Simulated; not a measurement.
Computed results, one entry a study.

```
Hf (Im-3m, 1 atom in the cell): from the cell to its phonons
1.0
    -1.74461    1.74461    1.74461
     1.74461   -1.74461    1.74461
     1.74461    1.74461   -1.74461
Hf
1
Direct
  0.00000 0.00000 0.00000
# method: DFT PBEsol, scalar-relativistic, plane waves, PAW; PAW set soft_1
# program: unnamed code
# settings of one run: cutoff 420 eV, 16×16×16 k-mesh, 4×4×4 q-mesh, Methfessel-Paxton occupations, smearing width 0.2 eV, PAW set soft 1
# cost: 4 runs, 2.9 min in all on 4 threads of Arm Neoverse V2, shared host (the runs of this entry)
# notes: This is not the structure that Hf takes at ambient pressure and room temperature (hexagonal, No. 194); it is a model or a phase of other conditions. The program’s warnings: vibrations at or below zero. With no gap, or one that is small against the smearing, the frequencies hang on the k mesh and the smearing, most of all near Kohn anomalies. Spin-orbit coupling is left out, which can matter for the heavy elements here. The PAW files were made for PBE and serve the other functionals too. These are harmonic frequencies at zero temperature: anharmonic shifts, linewidths and thermal expansion are left out.
# space group after relaxation (within 0.01 Å): Im-3m
# volume per atom: 21.2 Å³
# electronic character: no gap on this mesh
# lowest mode on the q mesh (acoustic modes at Γ apart): -87.6 cm⁻¹
# highest frequency on the path or at a solved wavevector: 138 cm⁻¹
# imaginary modes on the 4×4×4 q mesh: yes
```

[Logs are printed without paths, hosts, clocks, repeated set-up lines and the standing remarks that a program may print on its own settings, such as how far it seeks lower states.]

[Hosts, paths, dates, database ids (printed as entryN), source tags and the programs' standing remarks are cut or masked in the printed files.]
